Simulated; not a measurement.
## The substitutional impurity In_Si in SiO2 (P3_121) at charge +1

One charge state (+1) of a substitutional impurity in SiO2 (P3_121), run in a cell of 72 host atoms with 1 Si taken out and 1 In put in.

Method: plane-wave PAW DFT, r2SCAN; relaxation and single points of a defect supercell at fixed charge in a uniform background.

## 1. Set-up

The cell holds 72 atoms: 23 Si, 48 O and 1 In. Its edges and angles: a = 9.842 Å, b = 9.842 Å, c = 10.833 Å, α = 90.0°, β = 90.0°, γ = 120.0°. It derives from SiO2 (space group P3_121). Nearest the centre at fractional (0.266, 0.266, 0.500): In10 at 0.00 Å, O9 at 1.61 Å, O14 at 1.61 Å, O16 at 1.62 Å, O4 at 1.62 Å, Si30 at 3.06 Å, Si38 at 3.06 Å, Si12 at 3.06 Å. The cell carries charge +1.

As a file:

```xyz
72
Lattice="9.8422 0.0000 0.0000 -4.9211 8.5236 0.0000 0.0000 0.0000 10.8331" Properties=species:S:1:pos:R:3 pbc="T T T"
Si    1.3066    2.2631    0.0000
Si   -1.1539    1.9987    3.6110
Si    2.3079    0.0000    1.8055
O     0.3072    1.7610    4.2497
O     0.7818    3.6474    0.6387
O    -1.0891    3.1152    2.4442
O     1.3715    1.1466    1.1668
O     3.2424    0.6144    2.9723
O     2.7678    2.5008    4.7778
In    1.3066    2.2631    5.4165
Si   -1.1539    1.9987    9.0276
Si    2.3079    0.0000    7.2220
O     0.3072    1.7610    9.6663
O     0.7818    3.6474    6.0552
O    -1.0891    3.1152    7.8608
O     1.3715    1.1466    6.5833
O     3.2424    0.6144    8.3889
O     2.7678    2.5008   10.1944
Si   -1.1539    6.5249    0.0000
Si   -3.6145    6.2605    3.6110
Si   -0.1527    4.2618    1.8055
O    -2.1533    6.0228    4.2497
O    -1.6787    7.9092    0.6387
O    -3.5496    7.3770    2.4442
O    -1.0891    5.4084    1.1668
O     0.7818    4.8762    2.9723
O     0.3072    6.7626    4.7778
Si   -1.1539    6.5249    5.4165
Si   -3.6145    6.2605    9.0276
Si   -0.1527    4.2618    7.2220
O    -2.1533    6.0228    9.6663
O    -1.6787    7.9092    6.0552
O    -3.5496    7.3770    7.8608
O    -1.0891    5.4084    6.5833
O     0.7818    4.8762    8.3889
O     0.3072    6.7626   10.1944
Si    6.2277    2.2631    0.0000
Si    3.7672    1.9987    3.6110
Si    7.2290    0.0000    1.8055
O     5.2283    1.7610    4.2497
O     5.7029    3.6474    0.6387
O     3.8320    3.1152    2.4442
O     6.2926    1.1466    1.1668
O     8.1635    0.6144    2.9723
O     7.6889    2.5008    4.7778
Si    6.2277    2.2631    5.4165
Si    3.7672    1.9987    9.0276
Si    7.2290    0.0000    7.2220
O     5.2283    1.7610    9.6663
O     5.7029    3.6474    6.0552
O     3.8320    3.1152    7.8608
O     6.2926    1.1466    6.5833
O     8.1635    0.6144    8.3889
O     7.6889    2.5008   10.1944
Si    3.7672    6.5249    0.0000
Si    1.3066    6.2605    3.6110
Si    4.7684    4.2618    1.8055
O     2.7678    6.0228    4.2497
O     3.2424    7.9092    0.6387
O     1.3715    7.3770    2.4442
O     3.8320    5.4084    1.1668
O     5.7029    4.8762    2.9723
O     5.2283    6.7626    4.7778
Si    3.7672    6.5249    5.4165
Si    1.3066    6.2605    9.0276
Si    4.7684    4.2618    7.2220
O     2.7678    6.0228    9.6663
O     3.2424    7.9092    6.0552
O     1.3715    7.3770    7.8608
O     3.8320    5.4084    6.5833
O     5.7029    4.8762    8.3889
O     5.2283    6.7626   10.1944
```

The host's dielectric constants go in as inputs: (2.49, 2.49, 2.52) for the electrons alone, (4.64, 4.64, 4.86) with the ions, computed on the host (DFPT, PBEsol, on the r2SCAN cell), and a cell off the functional's own equilibrium shifts the ionic part.

The cell's shortest repeat is 9.8 Å.

## 2. Relaxation, r2SCAN

Random displacements of about 0.05 Å break the site symmetry at the start, so that the relaxation can reach a distorted minimum if there is one. Forces are taken at one point at (¼, ¼, ¼). The cell holds 1 electron fewer than the neutral one, with a uniform background that keeps it neutral on the whole.

A first try with fixed occupations did not converge (147 cycles in all, 3.6 min). This run has a Fermi–Dirac width of 0.01 eV.

File qp1.relax_smeared/input.yaml:

```yaml
crystal:
  lattice:
    - [4.92110207, 0.0, 0.0]
    - [-2.46055103, 4.2617994, 0.0]
    - [0.0, 0.0, 5.41653476]
  atoms:
    - { symbol: Si, position: [0.53102872, 0.53102872, 0.0] }
    - { symbol: Si, position: [0.0, 0.46897128, 0.66666667] }
    - { symbol: Si, position: [0.46897128, 0.0, 0.33333333] }
    - { symbol: O, position: [0.26903805, 0.413213, 0.78458424] }
    - { symbol: O, position: [0.586787, 0.85582505, 0.11791757] }
    - { symbol: O, position: [0.14417495, 0.73096195, 0.4512509] }
    - { symbol: O, position: [0.413213, 0.26903805, 0.21541576] }
    - { symbol: O, position: [0.73096195, 0.14417495, 0.5487491] }
    - { symbol: O, position: [0.85582505, 0.586787, 0.88208243] }
  supercell: [2, 2, 2]
  defects: [{ substitution: { at: 9, symbol: In } }]
total_charge: 1
basis:
  ecutwfc: 500
  xc_grid: 2
hamiltonian:
  xc: r2scan
  pseudopotentials: { kind: paw, paw: { folder: soft_1 } }
kpoints:
  mp_grid: { grid: [1, 1, 1], shift: [0.25, 0.25, 0.25] }
scf:
  occupations: { method: fermi_dirac, width: 0.01 }
  max_iter: 100
output:
  forces: true
  charged_corrections: { epsilon: [2.49, 2.49, 2.52], static_epsilon: [4.64, 4.64, 4.86] }
relax:
  f_tol: 0.02
  max_steps: 80
  random_displacement: { amplitude: 0.05, seed: 49 }
checkpoint:
  write: "../qp1.relax_smeared.run"
  compress: false
  write_wavefunctions: true
  write_every: 100000
```

Launch:

```
dft run input.yaml --threads 4 --pin off --max-ram 15073MiB --backend cpu --events-out ev --progress --plain --runs-dir out
```

Numbers of over 12 decimals in the logs are rounded to 6 here.

What it wrote:

```text
[... repeated set-up lines and file paths are left out, and long positions are rounded to six places ...]
Engine: dft, x86_64-unknown-linux-gnu
Pseudopotentials: kind: paw
Pseudopotential: Si, paw, valence charge 4, recommended cutoff 500 eV (meta_gga), soft_1/Si.paw
Pseudopotential: O, paw, valence charge 6, recommended cutoff 500 eV (meta_gga), soft_1/O.paw
Pseudopotential: In, paw, valence charge 13, recommended cutoff 500 eV (meta_gga), soft_1/In.paw
Functional definition: r2SCAN
  parameter k0 = 0.174
  parameter k1 = 0.065
  parameter a1 = 4.9479
  exchange = r2scan_x(k0 = k0, k1 = k1, a1 = a1)
  correlation = r2scan_c
Crystal: 72 atoms, lattice volume = 908.797 Å³
Basis set: ecut = 500 eV, 23025 PW (Γ), exchange–correlation on 144×144×160 points (8 copies of the dense FFT grid, shifted against one another)
Bands: 268, of which v1, the nominal top of the filled ones, is band 196 counted from 1 (195 counted from 0)
Symmetry: 1 space group operations
k-points: 1
Non-local potential: Si, projectors of the file, l = 0: 2, l = 1: 2, l = 2: 1
Non-local potential: O, projectors of the file, l = 0: 2, l = 1: 2, l = 2: 1
Non-local potential: In, projectors of the file, l = 0: 2, l = 1: 2, l = 2: 2, l = 3: 1
PAW form: soft (Blöchl's): semilocal exchange-correlation on the pseudo side does not see the compensation charge
PAW frozen core: Si, regenerated for the run's functional (the file was generated under x = pbe(κ = 0.804, μ = 0.219515), c = pbe(β = 0.066725))
PAW frozen core: O, regenerated for the run's functional (the file was generated under x = pbe(κ = 0.804, μ = 0.219515), c = pbe(β = 0.066725))
PAW frozen core: In, regenerated for the run's functional (the file was generated under x = pbe(κ = 0.804, μ = 0.219515), c = pbe(β = 0.066725))
PAW one-centre angular grid: Si, 302 points (default); XC on 160 Gauss nodes
PAW one-centre angular grid: O, 302 points (default); XC on 160 Gauss nodes
PAW one-centre angular grid: In, 590 points (default); XC on 160 Gauss nodes
Initial density: superposition of atomic densities (chi_scale 0.1, normalization cell, long waves kept (reshape's long-wave potential 0.42 eV rms))
Initial wavefunctions: pseudopotential atomic-orbital guess
Functional: x = r2scan, c = r2scan; τ floored in thin density (d = 2e-4 eV/Å³)
SCF iter   1: F=—  HF=-47712.446902 eV  |F-HF|=—  |Δ(HF+E_count)|=         —  Δρ=1.39e-1  dr2=1.74e2  dr2_τ=1.75e1  ethr=3.10e-3  ⟨swp⟩=6.0  Hψ=1205  notcnv=0  defer=36
preconditioner: auto → Resta (q_TF=auto, 2.372 Å⁻¹)  ε∞=2.6  [insulator: Δε(μ)=0.157 eV  Ē_g=19.430 eV  σ=0.010 eV  W_gap=1.00  n_scr=212 (ndim 8)  ℏωp=24.4 eV  f_vac=0.004  D(μ)=0.15/eV (n_scr^D=0)  ε∞_Penn≈2.6]
SCF iter   2: F=—  HF=-47674.288565 eV  |F-HF|=—  |Δ(HF+E_count)|=    3.82e1  Δρ=5.53e-2  dr2=1.89e1  dr2_τ=4.14e0  ethr=3.10e-3  ⟨swp⟩=4.0  Hψ=711  notcnv=0  defer=67
SCF iter   3: F=—  HF=-47676.030222 eV  |F-HF|=—  |Δ(HF+E_count)|=    1.74e0  Δρ=4.02e-2  dr2=1.76e1  dr2_τ=1.01e0  ethr=3.10e-3  ⟨swp⟩=3.0  Hψ=514  notcnv=0  defer=67
SCF iter   4: F=—  HF=-47676.877956 eV  |F-HF|=—  |Δ(HF+E_count)|=   8.48e-1  Δρ=2.94e-2  dr2=7.91e0  dr2_τ=6.88e-1  ethr=3.10e-3  ⟨swp⟩=4.0  Hψ=716  notcnv=0  defer=67
SCF iter   5: F=—  HF=-47676.090163 eV  |F-HF|=—  |Δ(HF+E_count)|=   7.88e-1  Δρ=1.93e-2  dr2=4.32e0  dr2_τ=1.05e-1  ethr=2.02e-3  ⟨swp⟩=2.0  Hψ=314  notcnv=0  defer=67
SCF iter   6: F=—  HF=-47675.750725 eV  |F-HF|=—  |Δ(HF+E_count)|=   3.39e-1  Δρ=1.72e-2  dr2=3.72e0  dr2_τ=1.40e-1  ethr=1.10e-3  ⟨swp⟩=3.0  Hψ=407  notcnv=0  defer=67
SCF iter   7: F=—  HF=-47675.475880 eV  |F-HF|=—  |Δ(HF+E_count)|=   2.75e-1  Δρ=1.59e-2  dr2=4.53e0  dr2_τ=1.03e-1  ethr=9.48e-4  ⟨swp⟩=2.0  Hψ=312  notcnv=0  defer=67
SCF iter   8: F=—  HF=-47675.392619 eV  |F-HF|=—  |Δ(HF+E_count)|=   8.33e-2  Δρ=9.58e-3  dr2=1.16e0  dr2_τ=3.92e-2  ethr=9.48e-4  ⟨swp⟩=1.0  Hψ=201  notcnv=0  defer=67
SCF iter   9: F=—  HF=-47675.480114 eV  |F-HF|=—  |Δ(HF+E_count)|=   8.75e-2  Δρ=3.04e-2  dr2=1.63e1  dr2_τ=3.97e-1  ethr=2.97e-4  ⟨swp⟩=3.0  Hψ=305  notcnv=0  defer=67  recentre
SCF iter  10: F=—  HF=-47675.452565 eV  |F-HF|=—  |Δ(HF+E_count)|=   2.75e-2  Δρ=1.92e-2  dr2=6.98e0  dr2_τ=1.72e-1  ethr=2.97e-4  ⟨swp⟩=2.0  Hψ=312  notcnv=0  defer=67
SCF iter  11: F=—  HF=-47675.297568 eV  |F-HF|=—  |Δ(HF+E_count)|=   1.55e-1  Δρ=1.36e-2  dr2=3.32e0  dr2_τ=7.24e-2  ethr=2.97e-4  ⟨swp⟩=3.0  Hψ=208  notcnv=0  defer=67
SCF iter  12: F=—  HF=-47675.282296 eV  |F-HF|=—  |Δ(HF+E_count)|=   1.53e-2  Δρ=1.97e-2  dr2=6.52e0  dr2_τ=1.89e-1  ethr=2.97e-4  ⟨swp⟩=3.0  Hψ=208  notcnv=0  defer=67
SCF iter  13: F=—  HF=-47675.285502 eV  |F-HF|=—  |Δ(HF+E_count)|=   3.21e-3  Δρ=7.53e-3  dr2=7.83e-1  dr2_τ=3.48e-2  ethr=2.97e-4  ⟨swp⟩=2.0  Hψ=313  notcnv=0  defer=67
SCF iter  14: F=—  HF=-47675.271013 eV  |F-HF|=—  |Δ(HF+E_count)|=   1.45e-2  Δρ=6.46e-3  dr2=6.15e-1  dr2_τ=1.02e-2  ethr=2.00e-4  ⟨swp⟩=1.0  Hψ=201  notcnv=0  defer=67
SCF iter  15: F=—  HF=-47675.192006 eV  |F-HF|=—  |Δ(HF+E_count)|=   7.90e-2  Δρ=3.33e-3  dr2=1.60e-1  dr2_τ=3.69e-3  ethr=1.57e-4  ⟨swp⟩=3.0  Hψ=208  notcnv=0  defer=67
SCF iter  16: F=—  HF=-47675.189035 eV  |F-HF|=—  |Δ(HF+E_count)|=   2.97e-3  Δρ=7.02e-3  dr2=8.96e-1  dr2_τ=2.18e-2  ethr=4.08e-5  ⟨swp⟩=3.0  Hψ=210  notcnv=0  defer=67  recentre
SCF iter  17: F=—  HF=-47675.184608 eV  |F-HF|=—  |Δ(HF+E_count)|=   4.43e-3  Δρ=2.49e-3  dr2=9.96e-2  dr2_τ=2.86e-3  ethr=4.08e-5  ⟨swp⟩=3.0  Hψ=208  notcnv=0  defer=67
SCF iter  18: F=—  HF=-47675.179580 eV  |F-HF|=—  |Δ(HF+E_count)|=   5.03e-3  Δρ=1.26e-3  dr2=1.97e-2  dr2_τ=6.56e-4  ethr=2.54e-5  ⟨swp⟩=1.0  Hψ=201  notcnv=0  defer=67
SCF iter  19: F=—  HF=-47675.180763 eV  |F-HF|=—  |Δ(HF+E_count)|=   1.18e-3  Δρ=2.14e-3  dr2=7.06e-2  dr2_τ=2.38e-3  ethr=5.02e-6  ⟨swp⟩=3.0  Hψ=362  notcnv=0  defer=67  recentre
SCF iter  20: F=—  HF=-47675.178214 eV  |F-HF|=—  |Δ(HF+E_count)|=   2.55e-3  Δρ=9.96e-4  dr2=1.69e-2  dr2_τ=5.65e-4  ethr=5.02e-6  ⟨swp⟩=2.0  Hψ=320  notcnv=0  defer=67
SCF iter  21: F=—  HF=-47675.177661 eV  |F-HF|=—  |Δ(HF+E_count)|=   5.53e-4  Δρ=5.80e-4  dr2=5.92e-3  dr2_τ=4.07e-5  ethr=4.32e-6  ⟨swp⟩=1.0  Hψ=201  notcnv=0  defer=67
SCF iter  22: F=—  HF=-47675.178206 eV  |F-HF|=—  |Δ(HF+E_count)|=   5.45e-4  Δρ=1.30e-4  dr2=2.34e-4  dr2_τ=2.03e-5  ethr=1.51e-6  ⟨swp⟩=1.0  Hψ=201  notcnv=0  defer=67
SCF iter  23: F=—  HF=-47675.178212 eV  |F-HF|=—  |Δ(HF+E_count)|=   5.44e-6  Δρ=5.35e-5  dr2=2.52e-5  dr2_τ=2.71e-6  ethr=5.96e-8  ⟨swp⟩=2.0  Hψ=224  notcnv=0  defer=67
[...]
relax step   8: F+E_penalty+E_count = -47689.52813865 eV  Δ(F+E_penalty+E_count) = +4.832e-4 eV  max|allowed force component| = 3.226e-2 eV/Å  Δτ_max = 0.0449 Å  (17 SCF iters, rejected (line search))
relax step   9: F+E_penalty+E_count = -47689.53009707 eV  Δ(F+E_penalty+E_count) = -1.475e-3 eV  max|allowed force component| = 2.297e-2 eV/Å  Δτ_max = 0.0225 Å  (15 SCF iters, accepted)
SCF iter   1: F=—  HF=-47689.528371 eV  |F-HF|=—  |Δ(HF+E_count)|=         —  Δρ=5.79e-4  dr2=2.70e-3  dr2_τ=1.99e-2  ethr=7.61e-6  ⟨swp⟩=5.0  Hψ=752  notcnv=0  defer=67
SCF iter   2: F=—  HF=-47689.529584 eV  |F-HF|=—  |Δ(HF+E_count)|=   1.21e-3  Δρ=2.73e-4  dr2=5.16e-4  dr2_τ=4.26e-5  ethr=6.90e-7  ⟨swp⟩=2.0  Hψ=492  notcnv=0  defer=67
SCF iter   3: F=—  HF=-47689.529547 eV  |F-HF|=—  |Δ(HF+E_count)|=   3.62e-5  Δρ=1.75e-4  dr2=4.39e-4  dr2_τ=6.56e-6  ethr=1.32e-7  ⟨swp⟩=2.0  Hψ=354  notcnv=0  defer=67
SCF iter   4: F=—  HF=-47689.529553 eV  |F-HF|=—  |Δ(HF+E_count)|=   5.23e-6  Δρ=1.10e-4  dr2=1.99e-4  dr2_τ=2.51e-6  ethr=1.12e-7  ⟨swp⟩=1.0  Hψ=201  notcnv=0  defer=67
SCF iter   5: F=—  HF=-47689.529535 eV  |F-HF|=—  |Δ(HF+E_count)|=   1.72e-5  Δρ=8.29e-5  dr2=7.77e-5  dr2_τ=1.17e-6  ethr=5.07e-8  ⟨swp⟩=1.0  Hψ=201  notcnv=0  defer=67
SCF iter   6: F=—  HF=-47689.530278 eV  |F-HF|=—  |Δ(HF+E_count)|=   7.43e-4  Δρ=3.92e-5  dr2=2.41e-5  dr2_τ=3.93e-7  ethr=1.98e-8  ⟨swp⟩=1.0  Hψ=201  notcnv=0  defer=67
SCF iter   7: F=—  HF=-47689.530277 eV  |F-HF|=—  |Δ(HF+E_count)|=   1.26e-6  Δρ=2.45e-5  dr2=8.41e-6  dr2_τ=1.60e-7  ethr=6.14e-9  ⟨swp⟩=1.0  Hψ=201  notcnv=0  defer=67
SCF iter   8: F=—  HF=-47689.530276 eV  |F-HF|=—  |Δ(HF+E_count)|=   2.41e-7  Δρ=1.74e-5  dr2=4.69e-6  dr2_τ=6.09e-8  ethr=2.15e-9  ⟨swp⟩=1.0  Hψ=201  notcnv=0  defer=67
SCF iter   9: F=—  HF=-47689.530276 eV  |F-HF|=—  |Δ(HF+E_count)|=   3.05e-7  Δρ=1.22e-5  dr2=2.21e-6  dr2_τ=3.04e-8  ethr=1.20e-9  ⟨swp⟩=1.0  Hψ=201  notcnv=0  defer=67
SCF iter  10: F=—  HF=-47689.530276 eV  |F-HF|=—  |Δ(HF+E_count)|=   1.65e-7  Δρ=7.72e-6  dr2=9.15e-7  dr2_τ=1.27e-8  ethr=5.64e-10  ⟨swp⟩=1.0  Hψ=201  notcnv=0  defer=67
SCF iter  11: F=—  HF=-47689.530276 eV  |F-HF|=—  |Δ(HF+E_count)|=   6.51e-8  Δρ=5.29e-6  dr2=3.95e-7  dr2_τ=5.22e-9  ethr=2.33e-10  ⟨swp⟩=1.0  Hψ=201  notcnv=0  defer=67
SCF iter  12: F=—  HF=-47689.530276 eV  |F-HF|=—  |Δ(HF+E_count)|=   3.13e-8  Δρ=3.67e-6  dr2=1.74e-7  dr2_τ=2.54e-9  ethr=1.01e-10  ⟨swp⟩=2.0  Hψ=204  notcnv=0  defer=67
SCF iter  13: F=-47689.530276 eV  HF=-47689.530276 eV  |F-HF|=8.24e-8  |Δ(HF+E_count)|=   1.81e-8  Δρ=2.89e-6  dr2=9.56e-8  dr2_τ=1.60e-9  ethr=2.55e-11  ⟨swp⟩=4.0  Hψ=748  notcnv=0
SCF 10 converged in 13 iterations: F = -47689.530276 eV  dr2 = 9.56e-8
relax step  10: F+E_penalty+E_count = -47689.53027577 eV  Δ(F+E_penalty+E_count) = -1.787e-4 eV  max|allowed force component| = 1.124e-2 eV/Å  Δτ_max = 0.0109 Å  (13 SCF iters, accepted)
NSCF: frozen V_eff on 1 k-points
the band table was solved once a step of the walk had ended and its energy, with any forces and stress, was formed, with the checks that follow a solve (1295 applications of the Hamiltonian). They found nothing against the state; [...]
iter 1 solved again at ethr=2.45e-11 eV; its pass at ethr=3.10e-3 eV (dr2=9.60e-8 eV) is discarded
SCF iter   1: F=—  HF=-47689.530276 eV  |F-HF|=—  |Δ(HF+E_count)|=         —  Δρ=2.89e-6  dr2=9.56e-8  dr2_τ=1.60e-9  ethr=2.45e-11  ⟨swp⟩=1.0  Hψ=747  notcnv=0
SCF iter   2: F=-47689.530276 eV  HF=-47689.530276 eV  |F-HF|=4.99e-8  |Δ(HF+E_count)|=   3.52e-9  Δρ=2.34e-6  dr2=5.81e-8  dr2_τ=1.07e-9  ethr=2.44e-11  ⟨swp⟩=3.0  Hψ=618  notcnv=0
SCF 11 converged in 2 iterations: F = -47689.530276 eV  dr2 = 5.81e-8
NSCF: frozen V_eff on 1 k-points
the band table was solved once a step of the walk had ended and its energy, with any forces and stress, was formed, with the checks that follow a solve (935 applications of the Hamiltonian). They found nothing against the state; [...]
SCF converged after 2 iterations
Free energy (F): -47689.530276 eV
Harris-Foulkes:  -47689.530276 eV  (|F-HF|=4.99e-8)
Internal energy: -47689.500953 eV  (E = F + TS)
E sigma→0 (E₀):  -47689.515614 eV
Entropy (-TS):   -0.029323 eV (-0.407 meV/atom)
Fermi energy:    2.186684 eV
--- Per-component energies (eV) ---
  E_band       = -1955.027153
  E_kinetic    = 9549.794285
  E_local      = -24448.249725  (includes V_loc(G=0)·N_el)
  E_nonlocal   = 3299.408713
  E_hartree    = 9025.062418
  E_xc         = -4784.521914
  E_vxc        = -6244.021678  (∫ρ·V_xc dr)
  E_paw        = -24120.326732  (= ΣΔE_a)
  E_vpaw       = -2554.222903  (= ΣTr[D̂ρ^β])
  E_aug_tail   = 0.013499  (compensation charges beyond the density's cutoff)
  E_vtau       = 392.126293  (kinetic-family band-sum trace: ∫τ·v_τ [+ j·A + Jᵃ·Aᵃ] dr)
  E_ewald      = -16208.355912
  E_core_change = -2.325586  (= ΣΔE_core)
  E_smearing   = -0.029323  (= −TS)
  E_closure    = 0.000000  (closes the sum)
  E_deformation_potential = 12.031472  (in the stress; not in F)
  Σ components = -47689.530276   (vs F -47689.530276, Δ=0.00e0)
--- Forces (eV/Å), atoms counted from 1 ---
  atom   1  Si     0.00798177    -0.00245657     0.00239327
  atom   2  Si    -0.00339776    -0.00259821     0.00396750
  [... 1 atom left out ...]
  atom   4  O      0.00159894     0.00131507     0.00149324
  [... 4 atoms left out ...]
  atom   9  O     -0.00182567    -0.00161957     0.00168371
  atom  10  In     0.00334783     0.00401778    -0.00201101
  [... 1 atom left out ...]
  atom  12  Si     0.00213711     0.00120236    -0.00276866
  [... 1 atom left out ...]
  atom  14  O      0.00378463    -0.00264929    -0.00217526
  [... 1 atom left out ...]
  atom  16  O      0.00012634    -0.00427694     0.00282689
  [... 13 atoms left out ...]
  atom  30  Si     0.00049621     0.00967306    -0.00220730
  [... 1 atom left out ...]
  atom  32  O      0.00025938     0.00017847    -0.00015190
  [... 5 atoms left out ...]
  atom  38  Si     0.00133487     0.00377474    -0.00179489
  [... 34 atoms left out ...]
  max |Σ_I F_I| component: 5.15e-4 eV/Å
--- Charged-cell corrections in eV (Makov–Payne, q = +1.000 e, ε = [4.640, 4.640, 4.860]) ---
  F (periodic)     = -47689.530276  (uncorrected; the corrections below are reported, never added to it)
  E_corr1          = +0.447975  (monopole, q²α_M/2ε̄L, of the cell on which ε is isotropic)
  F Makov-Payne    = -47689.082301  (F + E_corr1; no measured alignment; for a localised charge, not one spread in a band: unchecked)
  no potential alignment in this run, which stands beside a crystal: run the host's input off dft write-host-input, and read the two finished runs by dft place-levels (neither reads a slab, a wire or a sheet, whose cell leaves a vacuum)
--- Band table (eV) ---
  k-point 0: bands = ["-18.0375", "-17.9160", "-17.8643", "-17.8003", [... 260 left out ...] "14.9618", "15.0225", "15.0460", "15.1239"]
--- Relaxed structure (10 steps of the walk, 9 accepted, 0 SCFs on fresh bases) ---
  F+E_penalty+E_count = -47689.53027577 eV   max|allowed force component| = 1.124e-2 eV/Å
  atoms:
    - { symbol: Si, position: [0.274640, 0.274806, -0.000142] }
    - { symbol: Si, position: [-0.002739, 0.224998, 0.321815] }
    [... 1 atom left out ...]
    - { symbol: O, position: [0.133688, 0.188461, 0.358111] }
    [... 4 atoms left out ...]
    - { symbol: O, position: [0.489000, 0.315523, 0.440435] }
    - { symbol: In, position: [0.283805, 0.284651, 0.499846] }
    [... 1 atom left out ...]
    - { symbol: Si, position: [0.224886, -0.002729, 0.677406] }
    [... 1 atom left out ...]
    - { symbol: O, position: [0.315096, 0.489876, 0.559488] }
    [... 1 atom left out ...]
    - { symbol: O, position: [0.187688, 0.133214, 0.640965] }
    [... 13 atoms left out ...]
    - { symbol: Si, position: [0.231012, 0.523652, 0.672438] }
    [... 1 atom left out ...]
    - { symbol: O, position: [0.289120, 0.945529, 0.557838] }
    [... 5 atoms left out ...]
    - { symbol: Si, position: [0.523011, 0.231272, 0.327732] }
    [... 34 atoms left out ...]
```

The job ended after 5.4 min (4 threads of Intel Xeon Platinum 8375C at 2.90GHz (Ice Lake), shared host; peak memory 2.3 GiB; 19 min of CPU time).

Relaxation path:

```csv
step,energy less that of the first step (eV),largest force component (eV/Å)
1,0.0000,22.5587
2,-9.8783,7.1441
3,-13.3796,1.7952
4,-14.2230,0.4868
5,-14.2994,0.3622
6,-14.3224,0.2244
7,-14.3504,0.0377
8,-14.3499,0.0323
9,-14.3519,0.0230
10,-14.3521,0.0112
```

Relaxation step 8 was tried and not accepted.

The atoms that moved most (Å, from the sites as typed, ahead of the random displacement, the mean shift of all atoms taken out):

```csv
atom,dx,dy,dz,length
O14,-0.094,0.525,0.007,0.533
O9,0.490,0.185,-0.005,0.523
O4,0.078,-0.158,-0.369,0.409
O16,-0.183,-0.015,0.362,0.405
O34,-0.205,0.208,0.141,0.325
O40,0.273,-0.078,-0.138,0.316
Si30,-0.153,0.198,0.064,0.258
O35,-0.185,0.092,0.139,0.249
```

The largest force component ends at 0.0112 eV/Å, within the tolerance of 0.02 eV/Å. The energy fell by 14.35 eV, counted from the randomly displaced start.

Neighbours of In10 at the end:

```csv
atom,distance (Å)
O14,1.993
O9,1.993
O4,2.009
O16,2.011
Si2,3.219
Si12,3.224
Si30,3.244
Si38,3.245
```

[end of part 1 of 2]

[Logs are printed without paths, hosts, clocks, repeated set-up lines and the standing remarks that a program may print on its own settings, such as how far it seeks lower states.]

[Hosts, paths, dates, database ids (printed as entryN), source tags and the programs' standing remarks are cut or masked in the printed files.]

[A defect's name tells the site on which it was built; relaxed atoms can leave that site.]

[For some hosts the program warned that the k-mesh of the response run may be too coarse for force constants and the static dielectric constant; such warnings are not shown here.]
